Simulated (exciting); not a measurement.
Consider TlCl, space group Pm-3m.

```xyz
2
Lattice="3.8340 0.0000 0.0000 0.0000 3.8340 0.0000 0.0000 0.0000 3.8340" Properties=species:S:1:pos:R:3 pbc="T T T"
Tl    0.0000    0.0000    0.0000
Cl    1.9170    1.9170    1.9170
```

Absorber: atom 2, with 8 Tl at 3.32 Å (cubic, site symmetry m-3m). Method: exciting, all-electron LAPW+lo, PBE, exchange and screened direct term (singlet BSE), 3×3×3 shifted k points, 21 conduction bands, |G+q| up to 3 bohr⁻¹ (2.5 in the exchange term), full RPA screening with nempty = 45, Lorentzian half width 0.45 eV.

The database entry behind the starting cell differs from later determinations by our own check (0.1 to 0.3 % short, probably kX units), so it need not match the best structure at ambient conditions.

**Question.** What does the Cl L₂,₃ spectrum look like, and is there a bound core exciton?

Bound core exciton? Undecided on this mesh: the first bright state (over 5 % of the brightest) lies at -0.39 eV from the Kohn–Sham onset and at -0.68 eV from the lowest bare transition of its own mesh. Maxima (height): 5.8 eV (0.41), 8.3 eV (1.00), 10.0 eV (0.83), 12.3 eV (0.93), 17.8 eV (0.59) and 19.3 eV (0.62).

Energy from the Kohn–Sham onset, core level to the lowest empty state found on the meshes used; Im ε in relative units:

| E (eV) | Im ε |
| --- | --- |
| -1.5 | 0.02 |
| -1.0 | 0.03 |
| -0.5 | 0.05 |
| 0.0 | 0.07 |
| 0.5 | 0.09 |
| 1.0 | 0.10 |
| 1.5 | 0.10 |
| 2.0 | 0.10 |
| 2.5 | 0.10 |
| 3.0 | 0.12 |
| 3.5 | 0.12 |
| 4.0 | 0.14 |
| 4.5 | 0.14 |
| 5.0 | 0.19 |
| 5.5 | 0.35 |
| 6.0 | 0.40 |
| 6.5 | 0.33 |
| 7.0 | 0.39 |
| 7.5 | 0.56 |
| 8.0 | 0.89 |
| 8.5 | 0.89 |
| 9.0 | 0.65 |
| 9.5 | 0.70 |
| 10.0 | 0.83 |
| 10.5 | 0.79 |
| 11.0 | 0.79 |
| 11.5 | 0.83 |
| 12.0 | 0.90 |
| 12.5 | 0.89 |
| 13.0 | 0.80 |
| 13.5 | 0.73 |
| 14.0 | 0.69 |
| 14.5 | 0.62 |
| 15.0 | 0.56 |
| 15.5 | 0.52 |
| 16.0 | 0.47 |
| 16.5 | 0.44 |
| 17.0 | 0.50 |
| 17.5 | 0.59 |
| 18.0 | 0.59 |
| 18.5 | 0.55 |
| 19.0 | 0.60 |
| 19.5 | 0.61 |
| 20.0 | 0.54 |

Binding energies aren't converged on 27 k points, and fine structure above the first lines is partly noise of the mesh. Exchange and the short-range direct term aren't converged in the kernel cutoff. The zero comes from the unshifted 4×4×4 ground-state mesh; it is exact only where the band minimum lies on that mesh. The conduction states carry no spin here, so the exchange coupling to the spinor core hole is only partly held. The structure is a published determination, not relaxed.

Wall times in the study that this comes from, which may hold more runs than are used here (exciting, PBE, LAPW, TlCl, 2 atoms), all on 2 MPI ranks of Arm Neoverse V2, shared host:

| run | k-mesh | empty bands | runs | wall time |
| --- | --- | --- | --- | --- |
| SCF | 4×4×4 | – | 2 | 22 to 24 s each |
| core-level BSE | 3×3×3 | 21 | 1 | 8.9 min |

Each time is that of one step. Some steps read the files of earlier runs, which need not all be listed here.

[Banner, clock and machine lines of the logs are left out without a mark of their own.]

[Logs are printed without paths, hosts, clocks, repeated set-up lines and the standing remarks that a program may print on its own settings, such as how far it seeks lower states.]

[Hosts, paths, dates, database ids (printed as entryN), source tags and the programs' standing remarks are cut or masked in the printed files.]
